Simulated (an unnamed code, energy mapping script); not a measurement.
**Spin model of EuZnGe from collinear orders**

How strongly do the moments of EuZnGe couple under LDA+U (4.8 eV, AMF)? The plan is to run several orders and fit a Heisenberg model.

Program: the unnamed code. Level of theory: LDA with U = 4.8 eV on Eu f, around mean field, ortho-atomic projectors, SCF threshold 1e-09 eV, double counting around the mean field; plane waves, U on orthogonalised atomic orbitals unless named otherwise, collinear spin, no spin–orbit coupling. Results are calculated unless marked as measured.

### 1. The structure

It takes space group P6_3/mmc (No. 194, hexagonal). Conventional cell: a = 4.280 Å, b = 4.280 Å, c = 8.662 Å, α = 90.00°, β = 90.00°, γ = 120.00°. Nearest to Eu lie 6 Zn at 3.29 Å and 6 Ge at 3.29 Å. Nearest to Zn lie 3 Ge at 2.47 Å and 6 Eu at 3.29 Å. Nearest to Ge lie 3 Zn at 2.47 Å and 6 Eu at 3.29 Å. Farther neighbours are not listed.

As a file:

```cif
data_structure
_symmetry_space_group_name_H-M 'P 1'
_symmetry_Int_Tables_number 1
_cell_length_a 4.2801
_cell_length_b 4.2801
_cell_length_c 8.6623
_cell_angle_alpha 90.000
_cell_angle_beta 90.000
_cell_angle_gamma 120.000
_cell_volume 137.43
loop_
_atom_site_label
_atom_site_type_symbol
_atom_site_fract_x
_atom_site_fract_y
_atom_site_fract_z
_atom_site_occupancy
Eu1 Eu 0.00000 0.00000 0.50000 1
Eu2 Eu 0.00000 0.00000 0.00000 1
Zn3 Zn 0.66667 0.33333 0.75000 1
Zn4 Zn 0.33333 0.66667 0.25000 1
Ge5 Ge 0.66667 0.33333 0.25000 1
Ge6 Ge 0.33333 0.66667 0.75000 1
```

The cell comes from a database of computed structures, and need not be the one that the compound takes in experiment.

The U corrects the self-interaction that lets semilocal functionals spread d and f electrons too far. Its value here is typed, not computed. Double counting around the mean field suits weakly correlated, itinerant shells better than the localised limit. Settings are also changed on purpose: SCF threshold 1e-09 eV, double counting around the mean field.

### 2. One set of occupation matrices for all orders

A corrected shell can settle in several orbital fillings. One parallel run, with an occupation width a fifth wider than the orders use, therefore is to supply the occupation matrices.

File input.yaml:

```yaml
crystal:
  lattice:
    - [4.28010825, 0.0, 0.0]
    - [-2.140054125, 3.706682475, 0.0]
    - [0.0, 0.0, 8.66232078]
  atoms:
    - { symbol: Eu, position: [0.0, 0.0, 0.5], spin: 7.0 }
    - { symbol: Eu, position: [0.0, 0.0, 0.0], spin: 7.0 }
    - { symbol: Zn, position: [0.666666667, 0.333333333, 0.75] }
    - { symbol: Zn, position: [0.333333333, 0.666666667, 0.25] }
    - { symbol: Ge, position: [0.666666667, 0.333333333, 0.25] }
    - { symbol: Ge, position: [0.333333333, 0.666666667, 0.75] }
magnetization:
  spin_polarized: true
kpoints:
  mp_grid: { grid: [8, 8, 4] }
hamiltonian:
  xc: lda
  hubbard:
    sites: [{ species: Eu, l: f, u_eff: 4.8 }]
    double_counting: amf
    projectors: ortho-atomic
scf:
  occupations: { method: fermi_dirac, width: 0.12 }
  convergence: { dr2_threshold: 1.0e-09 }
output:
  eigenvalues: true
```

Run with:

```
$ dft run input.yaml --threads 4 --pin off --max-ram 14336MiB --backend cpu --events-out ev --progress --plain --runs-dir out
```

Numbers of over 12 decimals in the logs are rounded to 6 here.

The program printed:

```text
Engine: dft, aarch64-unknown-linux-gnu
Pseudopotentials: kind: paw
Pseudopotential: Eu, paw, valence charge 17, recommended cutoff 420 eV (normal), Eu.paw
Pseudopotential: Zn, paw, valence charge 12, recommended cutoff 420 eV (normal), Zn.paw
Pseudopotential: Ge, paw, valence charge 14, recommended cutoff 420 eV (normal), Ge.paw
Functional definition: SPW92
  exchange = slater_x
  correlation = pw_c
Crystal: 6 atoms, lattice volume = 137.428 Å³
Basis set: ecut = 420 eV, 2663 PW (Γ)
Bands: 60, of which v1, the nominal top of the filled ones, is band 43 counted from 1 (42 counted from 0)
Symmetry: 24 space group operations
Space group: P63/mmc (ITA 194), of the structure as read, at distance tolerance 5.2e-5 Å
Magnetic group: BNS 194.263 (UNI 1493), of the structure as read, at distance tolerance 5.2e-5 Å
k-points: 30 of 256
Non-local potential: Eu, projectors of the file, l = 0: 3, l = 1: 2, l = 2: 2, l = 3: 3
Non-local potential: Zn, projectors of the file, l = 0: 2, l = 1: 2, l = 2: 3, l = 3: 1
Non-local potential: Ge, projectors of the file, l = 0: 2, l = 1: 2, l = 2: 3, l = 3: 1
PAW form: soft (Blöchl's): semilocal exchange-correlation on the pseudo side does not see the compensation charge
PAW frozen core: Eu, regenerated for the run's functional, and the local potential with it (the file was generated under x = pbe(κ = 0.804, μ = 0.219515), c = pbe(β = 0.066725))
PAW frozen core: Zn, regenerated for the run's functional, and the local potential with it (the file was generated under x = pbe(κ = 0.804, μ = 0.219515), c = pbe(β = 0.066725))
PAW frozen core: Ge, regenerated for the run's functional, and the local potential with it (the file was generated under x = pbe(κ = 0.804, μ = 0.219515), c = pbe(β = 0.066725))
PAW one-centre angular grid: Eu, 590 points (default); XC on 64 Gauss nodes
PAW one-centre angular grid: Zn, 590 points (default); XC on 64 Gauss nodes
PAW one-centre angular grid: Ge, 590 points (default); XC on 64 Gauss nodes
Initial density: superposition of atomic densities (chi_scale 0.1, normalization cell)
Starting moments: Σ|m| = 14 μB on 2 of 6 sites
Initial wavefunctions: pseudopotential atomic-orbital guess
Functional: x = slater, c = lda
SCF iter   1: F=—  HF=-32056.428654 eV  |F-HF|=—  |Δ(HF+E_count)|=         —  Δρ=2.49e-1 (↑2.49e-1 ↓1.85e-1)  dr2=8.89e0  dr2_m=5.82e1  M=14.423 μB ∫|m|=14.701 μB  β_m=1.00  ethr=3.10e-3  ⟨swp⟩=6.1  Hψ=13940  notcnv=0  defer=3
preconditioner: auto → Kerker (q_TF=auto, 2.523 Å⁻¹)  [metal: Δε(μ)=0.003 eV  Ē_g=13.372 eV  σ=0.120 eV  W_gap=0.01  n_scr=36 (ndim 8)  ℏωp=28.7 eV  f_vac=0.000  D(μ)=2.22/eV (n_scr^D=10)]
spin=Collinear: Kerker preconditioning applied to the charge; magnetization (m = ρ↑ − ρ↓) channel mixes plain (no charge-response kernel on spin).
SCF iter   2: F=—  HF=-32042.978983 eV  |F-HF|=—  |Δ(HF+E_count)|=    1.34e1  Δρ=2.00e-2 (↑1.88e-2 ↓2.00e-2)  dr2=1.02e0  dr2_m=3.16e-1  M=13.957 μB ∫|m|=14.212 μB  β_m=1.00  ethr=3.10e-3  ⟨swp⟩=3.5  Hψ=9983  notcnv=0  defer=73
SCF iter   3: F=—  HF=-32049.332584 eV  |F-HF|=—  |Δ(HF+E_count)|=    6.35e0  Δρ=2.20e-2 (↑2.20e-2 ↓8.61e-3)  dr2=1.26e0  dr2_m=9.96e-2  M=14.059 μB ∫|m|=14.330 μB  β_m=1.00  ethr=1.19e-3  ⟨swp⟩=2.1  Hψ=6610  notcnv=0  defer=76
SCF iter   4: F=—  HF=-32054.460189 eV  |F-HF|=—  |Δ(HF+E_count)|=    5.13e0  Δρ=6.40e-2 (↑6.40e-2 ↓5.07e-3)  dr2=4.73e0  dr2_m=1.40e0  M=13.144 μB ∫|m|=13.323 μB  β_m=0.30  ethr=1.19e-3  ⟨swp⟩=3.6  Hψ=8324  notcnv=0  defer=74
SCF iter   5: F=—  HF=-32056.951979 eV  |F-HF|=—  |Δ(HF+E_count)|=    2.49e0  Δρ=4.22e-3 (↑3.78e-3 ↓4.22e-3)  dr2=1.32e-2  dr2_m=1.38e-2  M=13.904 μB ∫|m|=14.105 μB  β_m=1.00  ethr=1.19e-3  ⟨swp⟩=2.7  Hψ=6746  notcnv=0  defer=126
SCF iter   6: F=—  HF=-32058.033279 eV  |F-HF|=—  |Δ(HF+E_count)|=    1.08e0  Δρ=9.00e-3 (↑9.00e-3 ↓2.26e-3)  dr2=1.41e-1  dr2_m=1.82e-2  M=13.998 μB ∫|m|=14.211 μB  β_m=1.00  ethr=1.54e-5  ⟨swp⟩=2.0  Hψ=6172  notcnv=0  defer=126
SCF iter   7: F=—  HF=-32058.601232 eV  |F-HF|=—  |Δ(HF+E_count)|=   5.68e-1  Δρ=4.21e-3 (↑4.21e-3 ↓1.85e-3)  dr2=3.47e-2  dr2_m=3.92e-3  M=13.950 μB ∫|m|=14.155 μB  β_m=1.00  ethr=1.54e-5  ⟨swp⟩=2.1  Hψ=6682  notcnv=0  defer=126
SCF iter   8: F=—  HF=-32058.838803 eV  |F-HF|=—  |Δ(HF+E_count)|=   2.38e-1  Δρ=2.06e-3 (↑2.06e-3 ↓1.03e-3)  dr2=7.96e-3  dr2_m=1.05e-3  M=13.934 μB ∫|m|=14.134 μB  β_m=0.30  ethr=1.54e-5  ⟨swp⟩=2.0  Hψ=5833  notcnv=0  defer=128
Mixer restart at iter 8: flushing history
spin-set hold released at iteration 8 (site moments contracting): the magnetisation degrees of freedom join the quasi-Newton model from the next iteration; the mixer history was flushed
SCF iter   9: F=—  HF=-32058.934013 eV  |F-HF|=—  |Δ(HF+E_count)|=   9.52e-2  Δρ=2.87e-3 (↑2.87e-3 ↓9.67e-4)  dr2=5.91e-3  dr2_m=4.45e-3  M=13.897 μB ∫|m|=14.092 μB  β_m=0.48  ethr=9.25e-6  ⟨swp⟩=2.0  Hψ=6638  notcnv=0  defer=129
[...]
SCF iter  30: F=—  HF=-32059.053871 eV  |F-HF|=—  |Δ(HF+E_count)|=   7.94e-9  Δρ=1.21e-6 (↑1.21e-6 ↓3.06e-7)  dr2=1.83e-9  dr2_m=4.72e-10  M=13.870 μB ∫|m|=14.055 μB  β_m=0.92  ethr=1.16e-12  ⟨swp⟩=8.6  Hψ=11341  notcnv=0
SCF iter  31: F=—  HF=-32059.053871 eV  |F-HF|=—  |Δ(HF+E_count)|=   2.52e-9  Δρ=1.58e-6 (↑1.58e-6 ↓2.00e-7)  dr2=4.17e-9  dr2_m=7.02e-10  M=13.870 μB ∫|m|=14.055 μB  β_m=0.69  ethr=2.12e-12  ⟨swp⟩=2.1  Hψ=5586  notcnv=0
SCF iter  32: F=-32059.053871 eV  HF=-32059.053871 eV  |F-HF|=1.06e-9  |Δ(HF+E_count)|=  5.57e-10  Δρ=7.22e-7 (↑7.22e-7 ↓1.10e-7)  dr2=9.51e-10  dr2_m=1.37e-10  M=13.870 μB ∫|m|=14.055 μB  ethr=1.16e-12  ⟨swp⟩=2.3  Hψ=8048  notcnv=0
SCF 1 converged in 32 iterations: F = -32059.053871 eV  dr2 = 9.51e-10
[...]
Symmetry: 8 space group operations
k-points: 63 of 256
[...]
Starting moments: Σ|m| = 14 μB on 2 of 6 sites; this step starts from the density that it was given
[...]
spin=Collinear: Kerker preconditioning applied to the charge; magnetization (m = ρ↑ − ρ↓) channel mixes plain (no charge-response kernel on spin).
[...]
```

Run time: 6.8 min. Hardware: 4 threads of Arm Neoverse V1, shared host; peak memory 3.1 GiB.

The run was stopped unfinished when the time set aside for it ran out, so what it printed is not taken as a result.

No matrices came of it, so the orders below start without them.

### 3. Order 1: parallel, cell A of 12 atoms

Each cell gets its own parallel run on the same mesh, so that most of the mesh error cancels in the differences.

File input.yaml:

```yaml
crystal:
  lattice:
    - [-4.28010825, 0.0, 0.0]
    - [0.0, 7.41336495, 0.0]
    - [2.140054125, -3.706682475, -8.66232078]
  atoms:
    - { symbol: Eu, position: [0.75, 0.75, 0.5], spin: 7.0 }
    - { symbol: Eu, position: [0.25, 0.25, 0.5], spin: 7.0 }
    - { symbol: Eu, position: [0.0, 0.0, 0.0], spin: 7.0 }
    - { symbol: Eu, position: [0.5, 0.5, 0.0], spin: 7.0 }
    - { symbol: Zn, position: [0.125, 0.791666666, 0.25] }
    - { symbol: Zn, position: [0.625, 0.291666667, 0.25] }
    - { symbol: Zn, position: [0.875, 0.208333334, 0.75] }
    - { symbol: Zn, position: [0.375, 0.708333333, 0.75] }
    - { symbol: Ge, position: [0.375, 0.041666667, 0.75] }
    - { symbol: Ge, position: [0.875, 0.541666667, 0.75] }
    - { symbol: Ge, position: [0.625, 0.958333333, 0.25] }
    - { symbol: Ge, position: [0.125, 0.458333333, 0.25] }
magnetization:
  spin_polarized: true
kpoints:
  mp_grid: { grid: [7, 7, 7] }
hamiltonian:
  xc: lda
  hubbard:
    sites: [{ species: Eu, l: f, u_eff: 4.8 }]
    double_counting: amf
    projectors: ortho-atomic
scf:
  occupations: { method: fermi_dirac, width: 0.1 }
  convergence: { dr2_threshold: 1.0e-09 }
output:
  eigenvalues: true
```

The program printed:

```text
Engine: dft, aarch64-unknown-linux-gnu
Pseudopotentials: kind: paw
Pseudopotential: Eu, paw, valence charge 17, recommended cutoff 420 eV (normal), Eu.paw
Pseudopotential: Zn, paw, valence charge 12, recommended cutoff 420 eV (normal), Zn.paw
Pseudopotential: Ge, paw, valence charge 14, recommended cutoff 420 eV (normal), Ge.paw
Functional definition: SPW92
  exchange = slater_x
  correlation = pw_c
Crystal: 12 atoms, lattice volume = 274.855 Å³
Basis set: ecut = 420 eV, 5343 PW (Γ)
Bands: 120, of which v1, the nominal top of the filled ones, is band 86 counted from 1 (85 counted from 0)
Symmetry: 16 space group operations
Space group: P63/mmc (ITA 194), of the structure as read, at distance tolerance 6.5e-5 Å
Magnetic group: BNS 194.263 (UNI 1493), of the structure as read, at distance tolerance 6.5e-5 Å
k-points: 64 of 343
Non-local potential: Eu, projectors of the file, l = 0: 3, l = 1: 2, l = 2: 2, l = 3: 3
Non-local potential: Zn, projectors of the file, l = 0: 2, l = 1: 2, l = 2: 3, l = 3: 1
Non-local potential: Ge, projectors of the file, l = 0: 2, l = 1: 2, l = 2: 3, l = 3: 1
PAW form: soft (Blöchl's): semilocal exchange-correlation on the pseudo side does not see the compensation charge
PAW frozen core: Eu, regenerated for the run's functional, and the local potential with it (the file was generated under x = pbe(κ = 0.804, μ = 0.219515), c = pbe(β = 0.066725))
PAW frozen core: Zn, regenerated for the run's functional, and the local potential with it (the file was generated under x = pbe(κ = 0.804, μ = 0.219515), c = pbe(β = 0.066725))
PAW frozen core: Ge, regenerated for the run's functional, and the local potential with it (the file was generated under x = pbe(κ = 0.804, μ = 0.219515), c = pbe(β = 0.066725))
PAW one-centre angular grid: Eu, 590 points (default); XC on 64 Gauss nodes
PAW one-centre angular grid: Zn, 590 points (default); XC on 64 Gauss nodes
PAW one-centre angular grid: Ge, 590 points (default); XC on 64 Gauss nodes
Initial density: superposition of atomic densities (chi_scale 0.1, normalization cell)
Starting moments: Σ|m| = 28 μB on 4 of 12 sites
Initial wavefunctions: pseudopotential atomic-orbital guess
Functional: x = slater, c = lda
SCF iter   1: F=—  HF=-64112.820459 eV  |F-HF|=—  |Δ(HF+E_count)|=         —  Δρ=2.49e-1 (↑2.49e-1 ↓1.84e-1)  dr2=1.78e1  dr2_m=1.16e2  M=28.760 μB ∫|m|=29.360 μB  β_m=1.00  ethr=3.10e-3  ⟨swp⟩=5.9  Hψ=60010  notcnv=0  defer=45
preconditioner: auto → Kerker (q_TF=auto, 2.523 Å⁻¹)  [metal: Δε(μ)=0.023 eV  Ē_g=13.367 eV  σ=0.100 eV  W_gap=0.06  n_scr=76 (ndim 8)  ℏωp=28.7 eV  f_vac=0.000  D(μ)=4.28/eV (n_scr^D=16)]
spin=Collinear: Kerker preconditioning applied to the charge; magnetization (m = ρ↑ − ρ↓) channel mixes plain (no charge-response kernel on spin).
[...]
SCF iter   4: F=—  HF=-64108.261799 eV  |F-HF|=—  |Δ(HF+E_count)|=    1.09e1  Δρ=6.97e-2 (↑6.97e-2 ↓5.01e-3)  dr2=1.13e1  dr2_m=3.31e0  M=26.213 μB ∫|m|=26.567 μB  β_m=0.30  ethr=1.17e-3  ⟨swp⟩=3.5  Hψ=40236  notcnv=0  defer=1352
SCF iter   5: F=—  HF=-64113.772923 eV  |F-HF|=—  |Δ(HF+E_count)|=    5.51e0  Δρ=4.54e-3 (↑2.53e-3 ↓4.54e-3)  dr2=3.65e-2  dr2_m=1.69e-2  M=27.828 μB ∫|m|=28.232 μB  β_m=1.00  ethr=1.17e-3  ⟨swp⟩=3.4  Hψ=30160  notcnv=0  defer=1295
SCF iter   6: F=—  HF=-64115.929343 eV  |F-HF|=—  |Δ(HF+E_count)|=    2.16e0  Δρ=9.23e-3 (↑9.23e-3 ↓2.17e-3)  dr2=2.59e-1  dr2_m=4.58e-2  M=28.035 μB ∫|m|=28.477 μB  β_m=1.00  ethr=2.12e-5  ⟨swp⟩=2.2  Hψ=29029  notcnv=0  defer=1290
SCF iter   7: F=—  HF=-64117.085838 eV  |F-HF|=—  |Δ(HF+E_count)|=    1.16e0  Δρ=6.27e-3 (↑6.27e-3 ↓1.91e-3)  dr2=1.35e-1  dr2_m=1.78e-2  M=27.980 μB ∫|m|=28.405 μB  β_m=1.00  ethr=2.12e-5  ⟨swp⟩=2.6  Hψ=27161  notcnv=0  defer=1286
SCF iter   8: F=—  HF=-64117.582702 eV  |F-HF|=—  |Δ(HF+E_count)|=   4.97e-1  Δρ=2.97e-3 (↑2.97e-3 ↓1.22e-3)  dr2=3.09e-2  dr2_m=4.28e-3  M=27.932 μB ∫|m|=28.343 μB  β_m=0.30  ethr=2.12e-5  ⟨swp⟩=2.6  Hψ=26105  notcnv=0  defer=1274
Mixer restart at iter 8: flushing history
spin-set hold released at iteration 8 (site moments contracting): the magnetisation degrees of freedom join the quasi-Newton model from the next iteration; the mixer history was flushed
SCF iter   9: F=—  HF=-64117.779934 eV  |F-HF|=—  |Δ(HF+E_count)|=   1.97e-1  Δρ=4.21e-3 (↑4.21e-3 ↓1.09e-3)  dr2=2.94e-2  dr2_m=1.71e-2  M=27.829 μB ∫|m|=28.221 μB  β_m=0.43  ethr=1.80e-5  ⟨swp⟩=2.5  Hψ=23743  notcnv=0  defer=1267
[...]
SCF 1 converged in 60 iterations: F = -64118.020688 eV  dr2 = 7.26e-11
[...]
Following the negative reading down, search 1: the free energy F (with its fill's electron-count term) along its direction. At the converged state itself: F - F(close) = +0.000e0 eV
  point 1 (+, 4.0e-4 eV away): F - F(close) = -7.502e-6 eV
  point 2 (+, 1.6e-3 eV away): F - F(close) = -1.087e-5 eV
  point 3 (+, 6.4e-3 eV away): F - F(close) = +2.140e-4 eV
  point 4 (-, 4.0e-4 eV away): F - F(close) = -9.178e-6 eV
  point 5 (-, 1.6e-3 eV away): F - F(close) = -2.786e-5 eV
  point 6 (-, 6.4e-3 eV away): F - F(close) = +7.441e-5 eV
  point 7 (-, 2.6e-2 eV away): F - F(close) = +3.502e-3 eV
Following the negative reading down, search 2: the free energy F (with its fill's electron-count term) along its direction. At the converged state itself: F - F(close) = +0.000e0 eV
  point 1 (+, 4.0e-4 eV away): F - F(close) = -2.384e-3 eV
  point 2 (+, 1.6e-3 eV away): F - F(close) = -9.347e-3 eV
  point 3 (+, 6.4e-3 eV away): F - F(close) = -3.448e-2 eV
  point 4 (+, 2.6e-2 eV away): F - F(close) = -9.951e-2 eV
  point 5 (+, 1.0e-1 eV away): F - F(close) = -5.669e-2 eV
  point 6 (-, 1.6e-3 eV away): F - F(close) = -9.313e-3 eV
  point 7 (-, 6.4e-3 eV away): F - F(close) = -3.426e-2 eV
  point 8 (-, 2.6e-2 eV away): F - F(close) = -9.838e-2 eV
  point 9 (-, 1.0e-1 eV away): F - F(close) = -5.261e-2 eV
[...]
Starting moments: Σ|m| = 28 μB on 4 of 12 sites; this step starts from the density that it was given
[...]
spin=Collinear: Kerker preconditioning applied to the charge; magnetization (m = ρ↑ − ρ↓) channel mixes plain (no charge-response kernel on spin).
[...]
spin=Collinear: Kerker preconditioning applied to the charge; magnetization (m = ρ↑ − ρ↓) channel mixes plain (no charge-response kernel on spin).
[...]
```

The job ended after 23 min (4 threads; peak memory 10 GiB).

The run was stopped unfinished when the time set aside for it ran out, so what it printed is not taken as a result.

(Continued in part 2 of 2.)

[Logs and program files are shortened in this print: banners, set-up blocks, solver, clock and traceback lines can be left out without a mark of their own.]

[Logs are printed without paths, hosts, clocks, repeated set-up lines and the standing remarks that a program may print on its own settings, such as how far it seeks lower states.]

[Hosts, paths, dates, database ids (printed as entryN), source tags and the programs' standing remarks are cut or masked in the printed files.]

[Where a cell is said to come from a database of computed structures, the database is the Materials Project.]
